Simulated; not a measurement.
# BiBrO (P4/nmm): the host for defect calculations, part 3 of 3

Aim: the runs on the perfect crystal BiBrO (P4/nmm) that a defect calculation needs first.

Plane-wave PAW DFT, LDA; relaxation of the host's cell and atoms (the session's first sound run).

So far: The starting structure; Host cell relaxation; Primitive cell on a dense mesh; Self-consistent run; Defect free supercell relaxed from its symmetric sites.

## 6. Defect free supercell relaxed from displaced atoms

This step: plane-wave PAW DFT, LDA; relaxation of the defect-free supercell from random displacements, a test of the host's stability.

File pristine.rattled/input.yaml:

```yaml
crystal:
  lattice:
    - [7.7648960462, 7.7648960462, 0.0]
    - [-7.7648960462, 7.7648960462, 0.0]
    - [0.0, 0.0, 7.894239163]
  atoms:
    - { symbol: Bi, position: [0.125, 0.125, 0.8425634411] }
    - { symbol: Bi, position: [0.375, 0.375, 0.8425634411] }
    - { symbol: Bi, position: [0.125, 0.375, 0.1574365589] }
    - { symbol: Bi, position: [0.375, 0.125, 0.1574365589] }
    - { symbol: Br, position: [0.125, 0.375, 0.6519143899] }
    - { symbol: Br, position: [0.375, 0.125, 0.6519143899] }
    - { symbol: Br, position: [0.125, 0.125, 0.3480856101] }
    - { symbol: Br, position: [0.375, 0.375, 0.3480856101] }
    - { symbol: O, position: [0.0, 0.0, 0.0] }
    - { symbol: O, position: [0.25, 0.25, 0.0] }
    - { symbol: O, position: [0.0, 0.25, 0.0] }
    - { symbol: O, position: [0.25, 0.0, 0.0] }
    - { symbol: Bi, position: [0.125, 0.625, 0.8425634411] }
    - { symbol: Bi, position: [0.375, 0.875, 0.8425634411] }
    - { symbol: Bi, position: [0.125, 0.875, 0.1574365589] }
    - { symbol: Bi, position: [0.375, 0.625, 0.1574365589] }
    - { symbol: Br, position: [0.125, 0.875, 0.6519143899] }
    - { symbol: Br, position: [0.375, 0.625, 0.6519143899] }
    - { symbol: Br, position: [0.125, 0.625, 0.3480856101] }
    - { symbol: Br, position: [0.375, 0.875, 0.3480856101] }
    - { symbol: O, position: [0.0, 0.5, 0.0] }
    - { symbol: O, position: [0.25, 0.75, 0.0] }
    - { symbol: O, position: [0.0, 0.75, 0.0] }
    - { symbol: O, position: [0.25, 0.5, 0.0] }
    - { symbol: Bi, position: [0.625, 0.125, 0.8425634411] }
    - { symbol: Bi, position: [0.875, 0.375, 0.8425634411] }
    - { symbol: Bi, position: [0.625, 0.375, 0.1574365589] }
    - { symbol: Bi, position: [0.875, 0.125, 0.1574365589] }
    - { symbol: Br, position: [0.625, 0.375, 0.6519143899] }
    - { symbol: Br, position: [0.875, 0.125, 0.6519143899] }
    - { symbol: Br, position: [0.625, 0.125, 0.3480856101] }
    - { symbol: Br, position: [0.875, 0.375, 0.3480856101] }
    - { symbol: O, position: [0.5, 0.0, 0.0] }
    - { symbol: O, position: [0.75, 0.25, 0.0] }
    - { symbol: O, position: [0.5, 0.25, 0.0] }
    - { symbol: O, position: [0.75, 0.0, 0.0] }
    - { symbol: Bi, position: [0.625, 0.625, 0.8425634411] }
    - { symbol: Bi, position: [0.875, 0.875, 0.8425634411] }
    - { symbol: Bi, position: [0.625, 0.875, 0.1574365589] }
    - { symbol: Bi, position: [0.875, 0.625, 0.1574365589] }
    - { symbol: Br, position: [0.625, 0.875, 0.6519143899] }
    - { symbol: Br, position: [0.875, 0.625, 0.6519143899] }
    - { symbol: Br, position: [0.625, 0.625, 0.3480856101] }
    - { symbol: Br, position: [0.875, 0.875, 0.3480856101] }
    - { symbol: O, position: [0.5, 0.5, 0.0] }
    - { symbol: O, position: [0.75, 0.75, 0.0] }
    - { symbol: O, position: [0.5, 0.75, 0.0] }
    - { symbol: O, position: [0.75, 0.5, 0.0] }
basis:
  ecutwfc: 420
  xc_grid: 2
hamiltonian:
  xc: lda
kpoints:
  mp_grid: { grid: [1, 1, 1] }
scf:
  occupations: { method: fermi_dirac, width: 0.01 }
  max_iter: 80
output:
  forces: true
relax:
  f_tol: 0.01
  max_steps: 120
  random_displacement: { amplitude: 0.08, seed: 57 }
checkpoint:
  write: "../pristine.rattled.run"
  compress: false
  write_wavefunctions: false
  write_every: 100000
```

The run is started by

```
> dft run input.yaml --threads 4 --pin off --max-ram 7536MiB --backend cpu --events-out ev --progress --plain --runs-dir out
```

Numbers of over 12 decimals in the logs are rounded to 6 here.

Output:

```text
[...]
Crystal: 48 atoms, lattice volume = 951.944 Å³
Basis set: ecut = 420 eV, 18555 PW (Γ), exchange–correlation on 150×150×108 points (8 copies of the dense FFT grid, shifted against one another)
Bands: 272, of which v1, the nominal top of the filled ones, is band 224 counted from 1 (223 counted from 0)
Symmetry: 1 space group operations
k-points: 1
[...]
SCF iter   1: F=—  HF=-245372.780332 eV  |F-HF|=—  |Δ(HF+E_count)|=         —  Δρ=8.94e-3  dr2=6.14e-1  ethr=1.77e-3  ⟨swp⟩=7.0  Hψ=1088  notcnv=0
[...]
SCF iter   6: F=-245372.637874 eV  HF=-245372.637874 eV  |F-HF|=5.66e-7  |Δ(HF+E_count)|=   6.12e-6  Δρ=1.13e-5  dr2=9.58e-7  ethr=5.58e-10  ⟨swp⟩=6.0  Hψ=1061  notcnv=0
SCF 1 converged in 6 iterations: F = -245372.637874 eV  dr2 = 9.58e-7
[...]
relax step   1: F+E_penalty+E_count = -245372.63787372 eV  Δ(F+E_penalty+E_count) = +0.000e0 eV  max|allowed force component| = 1.422e0 eV/Å  Δτ_max = 0.0000 Å  (6 SCF iters, dr2 threshold 2.50e-6 eV, accepted)
[...]
relax step   2: F+E_penalty+E_count = -245373.07131319 eV  Δ(F+E_penalty+E_count) = -4.334e-1 eV  max|allowed force component| = 1.242e0 eV/Å  Δτ_max = 0.1942 Å  (6 SCF iters, dr2 threshold 1.00e-4 eV, accepted)
relax step   3: F+E_penalty+E_count = -245373.79311332 eV  Δ(F+E_penalty+E_count) = -7.218e-1 eV  max|allowed force component| = 2.040e-2 eV/Å  Δτ_max = 0.1282 Å  (6 SCF iters, dr2 threshold 9.65e-5 eV, accepted)
relax step   4: F+E_penalty+E_count = -245373.79311351 eV  Δ(F+E_penalty+E_count) = -1.913e-7 eV  max|allowed force component| = 2.050e-2 eV/Å  Δτ_max = 0.0000 Å  (6 SCF iters, accepted)
SCF iter   1: F=—  HF=-245373.794189 eV  |F-HF|=—  |Δ(HF+E_count)|=         —  Δρ=2.04e-4  dr2=1.95e-4  ethr=7.02e-7  ⟨swp⟩=3.0  Hψ=577  notcnv=0  defer=40
[...]
SCF iter   6: F=-245373.793597 eV  HF=-245373.793597 eV  |F-HF|=2.04e-10  |Δ(HF+E_count)|=  3.49e-10  Δρ=1.97e-7  dr2=4.64e-10  ethr=1.62e-12  ⟨swp⟩=2.0  Hψ=841  notcnv=0
SCF 5 converged in 6 iterations: F = -245373.793597 eV  dr2 = 4.64e-10
relax step   5: F+E_penalty+E_count = -245373.79359736 eV  Δ(F+E_penalty+E_count) = -4.839e-4 eV  max|allowed force component| = 7.873e-4 eV/Å  Δτ_max = 0.0049 Å  (6 SCF iters, accepted)
SCF converged after 6 iterations
Free energy (F): -245373.793597 eV
[...]
Internal energy: -245373.793597 eV  (E = F + TS)
E sigma→0 (E₀):  -245373.793597 eV
Fermi energy:    9.041449 eV
[...]
--- Forces (eV/Å), atoms counted from 1 ---
  atom   1  Bi     0.00019351     0.00029262     0.00071342
  atom   2  Bi     0.00024137    -0.00019129     0.00051672
  atom   3  Bi     0.00001986     0.00007172    -0.00060484
  atom   4  Bi     0.00026315    -0.00012054    -0.00070524
  atom   5  Br    -0.00009560    -0.00006211    -0.00023659
  atom   6  Br    -0.00036286     0.00018661    -0.00024097
  atom   7  Br     0.00005112     0.00003641     0.00032127
  atom   8  Br    -0.00047525     0.00008722     0.00021706
  atom   9  O      0.00016364    -0.00045058     0.00011615
  atom  10  O     -0.00015930    -0.00004713     0.00008480
  atom  11  O      0.00021534    -0.00032750    -0.00005093
  atom  12  O     -0.00000693     0.00003710     0.00025706
  atom  13  Bi     0.00012637    -0.00013310     0.00040728
  atom  14  Bi     0.00015299    -0.00027866     0.00038343
  atom  15  Bi    -0.00013725     0.00000536    -0.00057664
  atom  16  Bi    -0.00003978    -0.00003593    -0.00065619
  atom  17  Br    -0.00013737     0.00024067    -0.00033927
  atom  18  Br    -0.00021019     0.00018455    -0.00022958
  atom  19  Br     0.00003664     0.00012394     0.00069604
  atom  20  Br    -0.00043136     0.00017069     0.00029628
  atom  21  O      0.00017476     0.00015398     0.00000835
  atom  22  O     -0.00003031     0.00042243     0.00014907
  atom  23  O      0.00010658    -0.00007370     0.00046255
  atom  24  O     -0.00010137     0.00018921    -0.00009177
  atom  25  Bi     0.00002880    -0.00032212     0.00034319
  atom  26  Bi     0.00010377     0.00007624     0.00078742
  atom  27  Bi     0.00006531     0.00003378    -0.00072780
  atom  28  Bi    -0.00012387     0.00031774    -0.00060926
  atom  29  Br    -0.00004907    -0.00006311    -0.00064969
  atom  30  Br     0.00038914    -0.00021004    -0.00054247
  atom  31  Br    -0.00011414    -0.00024304     0.00031495
  atom  32  Br    -0.00006890    -0.00033017    -0.00003109
  atom  33  O     -0.00007310     0.00044775     0.00023661
  atom  34  O      0.00021036     0.00000580     0.00005628
  atom  35  O     -0.00028424     0.00015689    -0.00043088
  atom  36  O      0.00001285    -0.00027424    -0.00005838
  atom  37  Bi    -0.00011716    -0.00000131     0.00068179
  atom  38  Bi     0.00005079     0.00013038     0.00045535
  atom  39  Bi    -0.00002328     0.00006656    -0.00074133
  atom  40  Bi    -0.00019765     0.00032783    -0.00050148
  atom  41  Br    -0.00003383     0.00007068    -0.00031469
  atom  42  Br     0.00029584    -0.00023674    -0.00018190
  atom  43  Br     0.00001262    -0.00020131     0.00032662
  atom  44  Br     0.00024733    -0.00016652     0.00054493
  atom  45  O     -0.00026121     0.00019816     0.00000417
  atom  46  O      0.00021219    -0.00024035     0.00027896
  atom  47  O     -0.00008945     0.00003450    -0.00005188
  atom  48  O      0.00024469    -0.00006245    -0.00007894
  max |Σ_I F_I| component: 7.93e-6 eV/Å
--- Relaxed structure (5 steps of the walk, 5 accepted, 0 SCFs on fresh bases) ---
  F+E_penalty+E_count = -245373.79359736 eV   max|allowed force component| = 7.873e-4 eV/Å
  atoms:
    - { symbol: Bi, position: [0.125489, 0.124785, 0.844676] }
    - { symbol: Bi, position: [0.375493, 0.374781, 0.844693] }
    - { symbol: Bi, position: [0.125489, 0.374781, 0.157920] }
    - { symbol: Bi, position: [0.375488, 0.124780, 0.157927] }
    - { symbol: Br, position: [0.125505, 0.374782, 0.649900] }
    - { symbol: Br, position: [0.375503, 0.124753, 0.649903] }
    - { symbol: Br, position: [0.125494, 0.124779, 0.352705] }
    - { symbol: Br, position: [0.375508, 0.374752, 0.352707] }
    - { symbol: O, position: [0.000496, -0.000201, 0.001300] }
    - { symbol: O, position: [0.250496, 0.249769, 0.001308] }
    - { symbol: O, position: [0.000497, 0.249799, 0.001292] }
    - { symbol: O, position: [0.250493, -0.000227, 0.001289] }
    - { symbol: Bi, position: [0.125494, 0.624785, 0.844681] }
    - { symbol: Bi, position: [0.375496, 0.874784, 0.844684] }
    - { symbol: Bi, position: [0.125494, 0.874782, 0.157909] }
    - { symbol: Bi, position: [0.375494, 0.624777, 0.157922] }
    - { symbol: Br, position: [0.125490, 0.874771, 0.649902] }
    - { symbol: Br, position: [0.375494, 0.624752, 0.649902] }
    - { symbol: Br, position: [0.125490, 0.624780, 0.352677] }
    - { symbol: Br, position: [0.375497, 0.874749, 0.352700] }
    - { symbol: O, position: [0.000490, 0.499792, 0.001307] }
    - { symbol: O, position: [0.250491, 0.749768, 0.001302] }
    - { symbol: O, position: [0.000490, 0.749795, 0.001281] }
    - { symbol: O, position: [0.250494, 0.499769, 0.001299] }
    - { symbol: Bi, position: [0.625494, 0.124789, 0.844700] }
    - { symbol: Bi, position: [0.875491, 0.374791, 0.844679] }
    - { symbol: Bi, position: [0.625494, 0.374785, 0.157934] }
    - { symbol: Bi, position: [0.875494, 0.124787, 0.157923] }
    - { symbol: Br, position: [0.625499, 0.374784, 0.649922] }
    - { symbol: Br, position: [0.875490, 0.124815, 0.649916] }
    - { symbol: Br, position: [0.625507, 0.124786, 0.352700] }
    - { symbol: Br, position: [0.875508, 0.374808, 0.352719] }
    - { symbol: O, position: [0.500490, -0.000231, 0.001299] }
    - { symbol: O, position: [0.750496, 0.249800, 0.001303] }
    - { symbol: O, position: [0.500496, 0.249770, 0.001331] }
    - { symbol: O, position: [0.750495, -0.000202, 0.001315] }
    - { symbol: Bi, position: [0.625492, 0.624784, 0.844681] }
    - { symbol: Bi, position: [0.875489, 0.874790, 0.844681] }
    - { symbol: Bi, position: [0.625492, 0.874781, 0.157925] }
    - { symbol: Bi, position: [0.875491, 0.624784, 0.157913] }
    - { symbol: Br, position: [0.625493, 0.874784, 0.649905] }
    - { symbol: Br, position: [0.875492, 0.624814, 0.649896] }
    - { symbol: Br, position: [0.625499, 0.624790, 0.352704] }
    - { symbol: Br, position: [0.875493, 0.874812, 0.352684] }
    - { symbol: O, position: [0.500496, 0.499769, 0.001303] }
    - { symbol: O, position: [0.750491, 0.749798, 0.001289] }
    - { symbol: O, position: [0.500492, 0.749771, 0.001310] }
    - { symbol: O, position: [0.750492, 0.499797, 0.001308] }
```

It took 10 s on 4 threads of Intel Xeon 6975P-C (Granite Rapids), shared host; peak memory 1.2 GiB; 38 s of CPU time.

Step by step:

```csv
step,energy less that of the first step (eV),largest force component (eV/Å)
1,0.0000,1.4217
2,-0.4334,1.2424
3,-1.1552,0.0204
4,-1.1552,0.0205
5,-1.1557,0.0008
```

The atoms that moved most (Å, from the sites as typed, ahead of the random displacement, the mean shift of all atoms taken out):

```csv
atom,dx,dy,dz,length
Br32,0.000,0.000,0.026,0.026
Br42,0.000,0.000,-0.026,0.026
Br8,0.000,0.000,0.026,0.026
Br5,0.000,0.000,-0.026,0.026
Br7,0.000,0.000,0.026,0.026
Br17,0.000,0.000,-0.026,0.026
Br43,0.000,0.000,0.026,0.026
Br18,0.000,0.000,-0.026,0.026
```

The relaxation ends 24 meV an atom lower than the displaced start, with a largest force component of 7.9e-4 eV/Å.

## 7. Results

| Quantity | Value |
| --- | --- |
| primitive cell vectors, lengths | 3.882, 3.882, 7.894 Å |
| supercell relaxed in its symmetry less the displaced and relaxed one | 0.000 eV |
| energy an atom at the zone centre alone less that on the dense mesh | 0.036 eV |

What this shows: Step 2: From the first step to the last the energy fell by 0.084 eV, across changes of basis, and the largest move was 0.11 Å (Br4 and 1 other atom alike). Step 5: First to last step the energy falls by 0.039 eV; the largest move, 0.025 Å, is that of Br7 and 15 other atoms alike. Step 6: The energy fell by 1.156 eV from the randomly displaced start; against the sites as typed, Br32 ends farthest off, by 0.03 Å, once the mean shift is taken out. The displaced cell ends within 0.01 eV of the symmetric one relaxed in its symmetry, so no lower structure shows in this supercell. All at zero temperature.

[Logs are printed without paths, hosts, clocks, repeated set-up lines and the standing remarks that a program may print on its own settings, such as how far it seeks lower states.]

[Hosts, paths, dates, database ids (printed as entryN), source tags and the programs' standing remarks are cut or masked in the printed files.]

[Runs of the host that timed out are not shown.]

[For some hosts the program warned that the k-mesh of the response run may be too coarse for force constants and the static dielectric constant; such warnings are not always shown.]

[The program warned that the k-mesh of a response run behind this text may be too coarse: force constants, and the static dielectric constant and all else formed from them, are not shown converged.]
